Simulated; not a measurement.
```
! title: Sc (P6_3/mmc): converging λ and the resistivity
! method: DFT PBE, scalar-relativistic, plane waves, PAW
! program: unnamed code
! settings of one run: cutoff 420 eV, 12×12×6 k-mesh, Methfessel-Paxton occupations, smearing width 0.2 eV, 12×12×8 scattering mesh, 3×3×1 q-mesh
! cost: 17 runs, 8.7 min in all on 4 threads of Intel Xeon Platinum 8488C (Sapphire Rapids), shared host (the runs of this entry)
! notes: The q mesh has one point along an axis, so branches along it are rough. The resistivity is not converged: the component that moves most changes by 50 % between the two finest meshes at 300 K. At 800 K the mean free path from ρℓ/ρ falls to about 0.67 nm in the direction where it is shortest, a few atomic spacings, where real metals begin to saturate below the Boltzmann values. In the run quoted no mode is imaginary at the wavevectors of the 3×3×1 mesh; another run of the session found or stopped at an imaginary mode. The q mesh has a single point along one axis, so the branches along it come from the interpolation and are rough. [rest of the remark cut]
! run: PBE, q 3×3×1, k 12×12×6, scattering 12×12×8 (k mesh 12×12×6)
! coupling constant λ: 0.457
! log mean phonon energy ħω_log: 19.4 meV
! states at the Fermi level: 1.98 states/eV/spin/cell
! resistivity at 300 K: 62.8, 62.8, 25.8 μΩ cm (xx, yy, zz)
! Drude plasma energy: 2.96, 2.96, 4.85 eV (xx, yy, zz)
! resistivity times mean free path: 14.8, 14.8, 5.31 × 10⁻¹⁶ Ω m² (xx, yy, zz)
! change between its two finest scattering meshes: λ 16 %, resistivity at 300 K 50 %
! time of that run: 50 s
CELL_PARAMETERS angstrom
3.31929 0.00000 0.00000
-1.65964 2.87459 0.00000
0.00000 0.00000 5.16074
ATOMIC_POSITIONS crystal
Sc 0.33333 0.66667 0.25000
Sc 0.66667 0.33333 0.75000
```

[Logs are printed without paths, hosts, clocks, repeated set-up lines and the standing remarks that a program may print on its own settings, such as how far it seeks lower states.]

[Hosts, paths, dates, database ids (printed as entryN), source tags and the programs' standing remarks are cut or masked in the printed files.]
